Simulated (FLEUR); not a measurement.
## TiSe2: parallel and opposed starts

Wanted: the moments of TiSe2 and the energy of each order that was tried.

Main program and level: FLEUR MaX-R8.1; PBE with U = 3 eV on Ti d; all-electron FLAPW, Dirac cores, scalar-relativistic bands.

Most raw output is cut from this account.

## Step 1: The structure

It takes space group P-3m1 (No. 164, trigonal). The conventional cell has a = 3.536 Å, b = 3.536 Å, c = 6.004 Å, α = 90.00°, β = 90.00°, γ = 120.00°. Nearest to Ti lie 6 Se at 2.55 Å. Nearest to Se lie 3 Ti at 2.55 Å. Farther neighbours and most contacts between anions are not listed.

## Step 2: Run 1 (ferro +)

The parallel start comes first: it shows whether parallel moments hold. The U counters the self-interaction that shrinks the moments of a localised shell.

inpgen writes inp.xml from crystal.txt; cutoffs, mixing, functional, smearing and local orbitals are then set in the file. The k list default-1 (kpts.xml, not shown) is a Γ-centred 8×8×4 mesh; where the ranks do not divide the number of points, some are split in two of half the weight.

Contents of inp.xml:

```
<?xml version="1.0" encoding="UTF-8" standalone="no"?>
<fleurInput fleurInputVersion="0.39">
   <comment>
      TiSe2
   </comment>
   <calculationSetup>
      <cutoffs Kmax="3.6" Gmax="10.8" GmaxXC="10.8" numbands="0"/>
      <scfLoop itmax="120" minDistance="0.0001" maxIterBroyd="15" imix="Anderson" alpha="0.05" precondParam="0.0" spinf="2.0" sdNocoIR="T"/>
      <coreElectrons ctail="T" frcor="F" kcrel="0" coretail_lmax="0"/>
      <xcFunctional name="pbe" relativisticCorrections="F"/>
      <magnetism jspins="2"/>
      <soc l_soc="F" theta="0.0" phi="0.0" spav="F"/>
      <expertModes spex="0" secvar="F"/>
      <geometryOptimization l_f="F" forcealpha="1.0" forcemix="BFGS" epsdisp="0.00001" epsforce="0.00001"/>
      <ldaU l_linMix="F" mixParam="0.05" spinf="1.0"/>
   </calculationSetup>
   <cell>
      <bzIntegration valenceElectrons="44.0" mode="hist" fermiSmearingEnergy="0.00183747">
         <kPointListSelection listName="default-1"/>
         <xi:include xmlns:xi="http://www.w3.org/2001/XInclude" href="kpts.xml"> </xi:include>
      </bzIntegration>
      <xi:include xmlns:xi="http://www.w3.org/2001/XInclude" href="sym.xml"> </xi:include>
      <bulkLattice scale="1.0">
         <bravaisMatrix>
            <row-1>    6.6820715766044971     0.0000000000000000     0.0000000000000000</row-1>
            <row-2>   -3.3410357882927997     5.7868437352446076     0.0000000000000000</row-2>
            <row-3>    0.0000000000000000     0.0000000000000000    11.3459156520983981</row-3>
         </bravaisMatrix>
      </bulkLattice>
   </cell>
   <atomSpecies>
      <species name="Titanium (1.001" element="Ti" atomicNumber="22">
         <mtSphere radius="2.35" gridPoints="777" logIncrement="0.015"/>
         <atomicCutoffs lmax="8" lnonsphr="6"/>
         <electronConfig flipSpins="F">
            <coreConfig>(1s1/2) (2s1/2) (2p1/2) (2p3/2)</coreConfig>
            <valenceConfig>(3s1/2) (3p1/2) (3p3/2) (4s1/2) (3d3/2) (3d5/2)</valenceConfig>
            <stateOccupation state="(3d3/2)" spinUp="0.4" spinDown="0.4"/>
            <stateOccupation state="(3d5/2)" spinUp="1.1005" spinDown="0.0995"/>
         </electronConfig>
         <energyParameters s="4" p="4" d="3" f="4"/>
         <ldaU l="2" U="3.0" J="0.0" l_amf="F"/>
         <lo type="SCLO" l="0" n="3" eDeriv="0"/>
         <lo type="SCLO" l="1" n="3" eDeriv="0"/>
      </species>
      <species name="Selenium (Se)" element="Se" atomicNumber="34">
         <mtSphere radius="2.35" gridPoints="777" logIncrement="0.016"/>
         <atomicCutoffs lmax="8" lnonsphr="6"/>
         <electronConfig flipSpins="F">
            <coreConfig>(1s1/2) (2s1/2) (2p1/2) (2p3/2) (3s1/2) (3p1/2) (3p3/2)</coreConfig>
            <valenceConfig>(4s1/2) (3d3/2) (3d5/2) (4p1/2) (4p3/2)</valenceConfig>
            <stateOccupation state="(4p1/2)" spinUp="0.666667" spinDown="0.666667"/>
            <stateOccupation state="(4p3/2)" spinUp="1.333333" spinDown="1.333333"/>
         </electronConfig>
         <energyParameters s="4" p="4" d="3" f="4"/>
      </species>
   </atomSpecies>
   <atomGroups>
      <atomGroup species="Titanium (1.001">
         <relPos label="                   1">.0000000000 .0000000000 .0000000000</relPos>
         <force calculate="T" relaxXYZ="TTT"/>
      </atomGroup>
      <atomGroup species="Selenium (Se)">
         <relPos label="                   2">1.000/3.000 -1.000/3.000 .2552000000</relPos>
         <relPos label="                   3">-1.000/3.000 1.000/3.000 -.2552000000</relPos>
         <force calculate="T" relaxXYZ="TTT"/>
      </atomGroup>
   </atomGroups>
   <output dos="F" band="F" slice="F">
      <bandDOS minEnergy="-.5*Htr" maxEnergy="0.5*Htr" sigma="0.015" storeEVData="T"/>
      <plotting iplot="0" polar="F">
         <plot TwoD="T" vec1="  1.0  0.0  0.0" vec2="  0.0  1.0  0.0" vec3="  0.0  0.0  1.0" zero="  0.0  0.0  0.0" file="plot"/>
      </plotting>
      <moessbauerParams electricFieldGradient="F" isomerShift="F" coreHyperfine="F" valenceHyperfine="F"/>
   </output>
</fleurInput>
```

Contents of crystal.txt:

```
TiSe2
&input film=F cartesian=F /
3.53600000001  0.00000000000  0.00000000000
-1.76800000000  3.06226582779  0.00000000000
0.00000000000  0.00000000000  6.00400000000
1.8897261246
1.0 1.0 1.0

3
22 0.00000000000  0.00000000000  0.00000000000 : 1.001
34 0.33333333333  0.66666666667  0.25520000000
34 0.66666666667  0.33333333333  0.74480000000

&kpt div1=8 div2=8 div3=4 gamma=T /
```

On the command line:

```console
$ OMP_NUM_THREADS=1 inpgen -f crystal.txt > inpgen.log  # inp.xml is then edited as shown
$ OMP_NUM_THREADS=1 mpirun -n 4 fleur_MPI > fleur.log
```

Wall time 39 s (4 MPI ranks of Intel Xeon Platinum 8488C (Sapphire Rapids), shared host); peak memory 0.28 GiB.

The spin moment in the muffin-tin sphere vanishes on all atoms.

Numbers from this step:

```
free energy                                                       : -155493.9348 eV
program's band gap on this mesh (in a metal only a level spacing) : 0 eV
final state                                                       : non-magnetic
```

The moments were lost under the U: either the shell is closed or low-spin here, or a magnetic state was missed.

After 29 cycles the seed has died away: no moment is left.

## Step 3: Order 2, typed as antiferro q=(0,0,1/2) +-

Another pattern of signs weighs the neighbour shells otherwise.

The cell is doubled to 6 atoms to hold this order. The mesh is halved along the doubled vector, so that both cells sample the same points. The k list default-1 (kpts.xml, not shown) is a Γ-centred 8×8×2 mesh.

Changes to inp.xml since step 2:

```diff
@@ -17,3 +17,3 @@
    <cell>
-      <bzIntegration valenceElectrons="44.0" mode="hist" fermiSmearingEnergy="0.00183747">
+      <bzIntegration valenceElectrons="88.0" mode="hist" fermiSmearingEnergy="0.00183747">
          <kPointListSelection listName="default-1"/>
@@ -26,3 +26,3 @@
             <row-2>   -3.3410357882927997     5.7868437352446076     0.0000000000000000</row-2>
-            <row-3>    0.0000000000000000     0.0000000000000000    11.3459156520983981</row-3>
+            <row-3>    0.0000000000000000     0.0000000000000000    22.6918313041967963</row-3>
          </bravaisMatrix>
@@ -39,2 +39,16 @@
             <stateOccupation state="(3d5/2)" spinUp="1.1005" spinDown="0.0995"/>
+         </electronConfig>
+         <energyParameters s="4" p="4" d="3" f="4"/>
+         <ldaU l="2" U="3.0" J="0.0" l_amf="F"/>
+         <lo type="SCLO" l="0" n="3" eDeriv="0"/>
+         <lo type="SCLO" l="1" n="3" eDeriv="0"/>
+      </species>
+      <species name="Titanium (-1.001" element="Ti" atomicNumber="22">
+         <mtSphere radius="2.35" gridPoints="777" logIncrement="0.015"/>
+         <atomicCutoffs lmax="8" lnonsphr="6"/>
+         <electronConfig flipSpins="F">
+            <coreConfig>(1s1/2) (2s1/2) (2p1/2) (2p3/2)</coreConfig>
+            <valenceConfig>(3s1/2) (3p1/2) (3p3/2) (4s1/2) (3d3/2) (3d5/2)</valenceConfig>
+            <stateOccupation state="(3d3/2)" spinUp="0.4" spinDown="0.4"/>
+            <stateOccupation state="(3d5/2)" spinUp="0.0995" spinDown="1.1005"/>
          </electronConfig>
@@ -62,5 +76,14 @@
       </atomGroup>
+      <atomGroup species="Titanium (-1.001">
+         <relPos label="                   2">.0000000000 .0000000000 1.000/2.000</relPos>
+         <force calculate="T" relaxXYZ="TTT"/>
+      </atomGroup>
       <atomGroup species="Selenium (Se)">
-         <relPos label="                   2">1.000/3.000 -1.000/3.000 .2552000000</relPos>
-         <relPos label="                   3">-1.000/3.000 1.000/3.000 -.2552000000</relPos>
+         <relPos label="                   3">1.000/3.000 -1.000/3.000 .1276000000</relPos>
+         <relPos label="                   6">-1.000/3.000 1.000/3.000 -.1276000000</relPos>
+         <force calculate="T" relaxXYZ="TTT"/>
+      </atomGroup>
+      <atomGroup species="Selenium (Se)">
+         <relPos label="                   4">1.000/3.000 -1.000/3.000 -.3724000000</relPos>
+         <relPos label="                   5">-1.000/3.000 1.000/3.000 .3724000000</relPos>
          <force calculate="T" relaxXYZ="TTT"/>
```

Contents of crystal.txt:

```
TiSe2
&input film=F cartesian=F /
3.53600000001  0.00000000000  0.00000000000
-1.76800000000  3.06226582779  0.00000000000
0.00000000000  0.00000000000  12.00800000000
1.8897261246
1.0 1.0 1.0

6
22 0.00000000000  0.00000000000  0.00000000000 : 1.001
22 0.00000000000  0.00000000000  0.50000000000 : -1.001
34 0.33333333333  0.66666666667  0.12760000000
34 0.33333333333  0.66666666667  0.62760000000
34 0.66666666667  0.33333333333  0.37240000000
34 0.66666666667  0.33333333333  0.87240000000

&kpt div1=8 div2=8 div3=2 gamma=T /
```

Run time: 84 s. Hardware: 4 MPI ranks; peak memory 0.39 GiB; 5.6 min of CPU time.

The spin moment in the muffin-tin sphere vanishes on all atoms.

Read from the output:

```yaml
free_energy: -310987.8695 eV
program_s_band_gap_on_this_mesh_in_a_metal_only_a_level_spacing: 5.60e-8 eV
final_state: non-magnetic
```

The moments were lost under the U: either the shell is closed or low-spin here, or a magnetic state was missed.

It ends in the same state without moments as the first start; the 1.1e-4 meV a seeded atom between them is numerical noise.

## Step 4: Order 3, typed as antiferro q=(0,1/2,0) +-

An opposed order shows whether neighbours prefer unlike signs.

The cell is doubled to 6 atoms to hold this order. The mesh is halved along the doubled vector, so that both cells sample the same points. The k list default-1 (kpts.xml, not shown) is a Γ-centred 8×4×4 mesh.

Changes to inp.xml since step 3:

```diff
@@ -24,5 +24,5 @@
          <bravaisMatrix>
-            <row-1>    6.6820715766044971     0.0000000000000000     0.0000000000000000</row-1>
-            <row-2>   -3.3410357882927997     5.7868437352446076     0.0000000000000000</row-2>
-            <row-3>    0.0000000000000000     0.0000000000000000    22.6918313041967963</row-3>
+            <row-1>    6.6820715765855994     0.0000000000000000     0.0000000000000000</row-1>
+            <row-2>   -6.6820715765855994    11.5736874705270090     0.0000000000000000</row-2>
+            <row-3>    0.0000000000000000     0.0000000000000000    11.3459156520983981</row-3>
          </bravaisMatrix>
@@ -77,3 +77,3 @@
       <atomGroup species="Titanium (-1.001">
-         <relPos label="                   2">.0000000000 .0000000000 1.000/2.000</relPos>
+         <relPos label="                   2">.0000000000 1.000/2.000 .0000000000</relPos>
          <force calculate="T" relaxXYZ="TTT"/>
@@ -81,4 +81,4 @@
       <atomGroup species="Selenium (Se)">
-         <relPos label="                   3">1.000/3.000 -1.000/3.000 .1276000000</relPos>
-         <relPos label="                   6">-1.000/3.000 1.000/3.000 -.1276000000</relPos>
+         <relPos label="                   3">1.000/3.000 1.000/3.000 .2552000000</relPos>
+         <relPos label="                   6">-1.000/3.000 -1.000/3.000 -.2552000000</relPos>
          <force calculate="T" relaxXYZ="TTT"/>
@@ -86,4 +86,4 @@
       <atomGroup species="Selenium (Se)">
-         <relPos label="                   4">1.000/3.000 -1.000/3.000 -.3724000000</relPos>
-         <relPos label="                   5">-1.000/3.000 1.000/3.000 .3724000000</relPos>
+         <relPos label="                   4">1.000/3.000 -1.000/6.000 .2552000000</relPos>
+         <relPos label="                   5">-1.000/3.000 1.000/6.000 -.2552000000</relPos>
          <force calculate="T" relaxXYZ="TTT"/>
```

Contents of crystal.txt:

```
TiSe2
&input film=F cartesian=F /
3.53600000000  0.00000000000  0.00000000000
-3.53600000000  6.12453165560  0.00000000000
0.00000000000  0.00000000000  6.00400000000
1.8897261246
1.0 1.0 1.0

6
22 0.00000000000  0.00000000000  0.00000000000 : 1.001
22 0.00000000000  0.50000000000  0.00000000000 : -1.001
34 0.33333333340  0.33333333340  0.25520000000
34 0.33333333335  0.83333333335  0.25520000000
34 0.66666666665  0.16666666665  0.74480000000
34 0.66666666660  0.66666666660  0.74480000000

&kpt div1=8 div2=4 div3=4 gamma=T /
```

Run time: 4.3 min. Hardware: 4 MPI ranks; peak memory 0.68 GiB.

The spin moment in the muffin-tin sphere vanishes on all atoms.

Numbers from this step:

```yaml
free_energy: -310987.8695 eV
program_s_band_gap_on_this_mesh_in_a_metal_only_a_level_spacing: 4.06e-8 eV
final_state: non-magnetic
```

The moments were lost under the U: either the shell is closed or low-spin here, or a magnetic state was missed.

It ends in the same state without moments as the first start; the 2.4e-4 meV a seeded atom between them is numerical noise.

## Step 5: Order 4, typed as no spin polarisation

A spinless run shows what the cell costs with no moments; under a U that can hold a penalty on part-filled orbitals beside the lost exchange.

The k list default-1 (kpts.xml, not shown) is a Γ-centred 8×8×4 mesh.

Contents of inp.xml:

```
<?xml version="1.0" encoding="UTF-8" standalone="no"?>
<fleurInput fleurInputVersion="0.39">
   <comment>
      TiSe2
   </comment>
   <calculationSetup>
      <cutoffs Kmax="3.6" Gmax="10.8" GmaxXC="10.8" numbands="0"/>
      <scfLoop itmax="120" minDistance="0.0001" maxIterBroyd="15" imix="Anderson" alpha="0.05" precondParam="0.0" spinf="2.0" sdNocoIR="T"/>
      <coreElectrons ctail="T" frcor="F" kcrel="0" coretail_lmax="0"/>
      <xcFunctional name="pbe" relativisticCorrections="F"/>
      <magnetism jspins="1"/>
      <soc l_soc="F" theta="0.0" phi="0.0" spav="F"/>
      <expertModes spex="0" secvar="F"/>
      <geometryOptimization l_f="F" forcealpha="1.0" forcemix="BFGS" epsdisp="0.00001" epsforce="0.00001"/>
      <ldaU l_linMix="F" mixParam="0.05" spinf="1.0"/>
   </calculationSetup>
   <cell>
      <bzIntegration valenceElectrons="44.0" mode="hist" fermiSmearingEnergy="0.00183747">
         <kPointListSelection listName="default-1"/>
         <xi:include xmlns:xi="http://www.w3.org/2001/XInclude" href="kpts.xml"> </xi:include>
      </bzIntegration>
      <xi:include xmlns:xi="http://www.w3.org/2001/XInclude" href="sym.xml"> </xi:include>
      <bulkLattice scale="1.0">
         <bravaisMatrix>
            <row-1>    6.6820715766044971     0.0000000000000000     0.0000000000000000</row-1>
            <row-2>   -3.3410357882927997     5.7868437352446076     0.0000000000000000</row-2>
            <row-3>    0.0000000000000000     0.0000000000000000    11.3459156520983981</row-3>
         </bravaisMatrix>
      </bulkLattice>
   </cell>
   <atomSpecies>
      <species name="Titanium (Ti)" element="Ti" atomicNumber="22">
         <mtSphere radius="2.35" gridPoints="777" logIncrement="0.015"/>
         <atomicCutoffs lmax="8" lnonsphr="6"/>
         <electronConfig flipSpins="F">
            <coreConfig>(1s1/2) (2s1/2) (2p1/2) (2p3/2)</coreConfig>
            <valenceConfig>(3s1/2) (3p1/2) (3p3/2) (4s1/2) (3d3/2) (3d5/2)</valenceConfig>
            <stateOccupation state="(3d3/2)" spinUp="0.400000" spinDown="0.400000"/>
            <stateOccupation state="(3d5/2)" spinUp="0.600000" spinDown="0.600000"/>
         </electronConfig>
         <energyParameters s="4" p="4" d="3" f="4"/>
         <ldaU l="2" U="3.0" J="0.0" l_amf="F"/>
         <lo type="SCLO" l="0" n="3" eDeriv="0"/>
         <lo type="SCLO" l="1" n="3" eDeriv="0"/>
      </species>
      <species name="Selenium (Se)" element="Se" atomicNumber="34">
         <mtSphere radius="2.35" gridPoints="777" logIncrement="0.016"/>
         <atomicCutoffs lmax="8" lnonsphr="6"/>
         <electronConfig flipSpins="F">
            <coreConfig>(1s1/2) (2s1/2) (2p1/2) (2p3/2) (3s1/2) (3p1/2) (3p3/2)</coreConfig>
            <valenceConfig>(4s1/2) (3d3/2) (3d5/2) (4p1/2) (4p3/2)</valenceConfig>
            <stateOccupation state="(4p1/2)" spinUp="0.666667" spinDown="0.666667"/>
            <stateOccupation state="(4p3/2)" spinUp="1.333333" spinDown="1.333333"/>
         </electronConfig>
         <energyParameters s="4" p="4" d="3" f="4"/>
      </species>
   </atomSpecies>
   <atomGroups>
      <atomGroup species="Titanium (Ti)">
         <relPos label="                   1">.0000000000 .0000000000 .0000000000</relPos>
         <force calculate="T" relaxXYZ="TTT"/>
      </atomGroup>
      <atomGroup species="Selenium (Se)">
         <relPos label="                   2">1.000/3.000 -1.000/3.000 .2552000000</relPos>
         <relPos label="                   3">-1.000/3.000 1.000/3.000 -.2552000000</relPos>
         <force calculate="T" relaxXYZ="TTT"/>
      </atomGroup>
   </atomGroups>
   <output dos="F" band="F" slice="F">
      <bandDOS minEnergy="-.5*Htr" maxEnergy="0.5*Htr" sigma="0.015" storeEVData="T"/>
      <plotting iplot="0" polar="F">
         <plot TwoD="T" vec1="  1.0  0.0  0.0" vec2="  0.0  1.0  0.0" vec3="  0.0  0.0  1.0" zero="  0.0  0.0  0.0" file="plot"/>
      </plotting>
      <moessbauerParams electricFieldGradient="F" isomerShift="F" coreHyperfine="F" valenceHyperfine="F"/>
   </output>
</fleurInput>
```

Contents of crystal.txt:

```
TiSe2
&input film=F cartesian=F /
3.53600000001  0.00000000000  0.00000000000
-1.76800000000  3.06226582779  0.00000000000
0.00000000000  0.00000000000  6.00400000000
1.8897261246
1.0 1.0 1.0

3
22 0.00000000000  0.00000000000  0.00000000000
34 0.33333333333  0.66666666667  0.25520000000
34 0.66666666667  0.33333333333  0.74480000000

&kpt div1=8 div2=8 div3=4 gamma=T /
```

It took 14 s on 4 MPI ranks; peak memory 0.24 GiB; 55 s of CPU time.

Numbers from this step:

- free energy: -155493.9348 eV
- program's band gap on this mesh (in a metal only a level spacing): 0.09176 eV
- final state: non-magnetic (no spin polarisation)

It ends in the same state without moments as the first start; the 0.0031 meV a seeded atom between them is numerical noise.

## Step 6: Ranking

Free energies are divided by the number of seeded atoms, so that cells of unlike size compare. Wavevectors q in the names are fractions of the primitive cell's reciprocal vectors.

Orders:

| start | final state | typed order kept | energy over the lowest (meV a seeded atom) | largest sphere moment (μB) | net moment (μB a primitive cell) | mesh matched | CPU time (s) |
| --- | --- | --- | --- | --- | --- | --- | --- |
| ferro + | non-magnetic | no | 0.003121 | 0 | 0 | yes | 156 |
| antiferro q=(0,0,1/2) +- | non-magnetic | no | 0.003231 | 0 | 0 | yes | 335.4 |
| antiferro q=(0,1/2,0) +- | non-magnetic | no | 0.002876 | 0 | 0 | yes | 1040 |
| no spin polarisation | non-magnetic | - | 0 | 0 | 0 | yes | 55.41 |

## Step 7: Summary of results

```json
{"lowest state found": "non-magnetic (typed no spin polarisation)", "largest site spin moment": "0 μB"}
```

In words: The lowest state carries no moment above 0.15 μB, and no start kept one. Only 4 starts were tried; other patterns of signs, canted and longer-period orders were not.

[Logs and program files are shortened in this print: banners, set-up blocks, solver, clock and traceback lines can be left out without a mark of their own.]

[Logs are printed without paths, hosts, clocks, repeated set-up lines and the standing remarks that a program may print on its own settings, such as how far it seeks lower states.]

[Hosts, paths, dates, database ids (printed as entryN), source tags and the programs' standing remarks are cut or masked in the printed files.]

[Where a cell is said to come from a database of computed structures, the database is the Materials Project.]
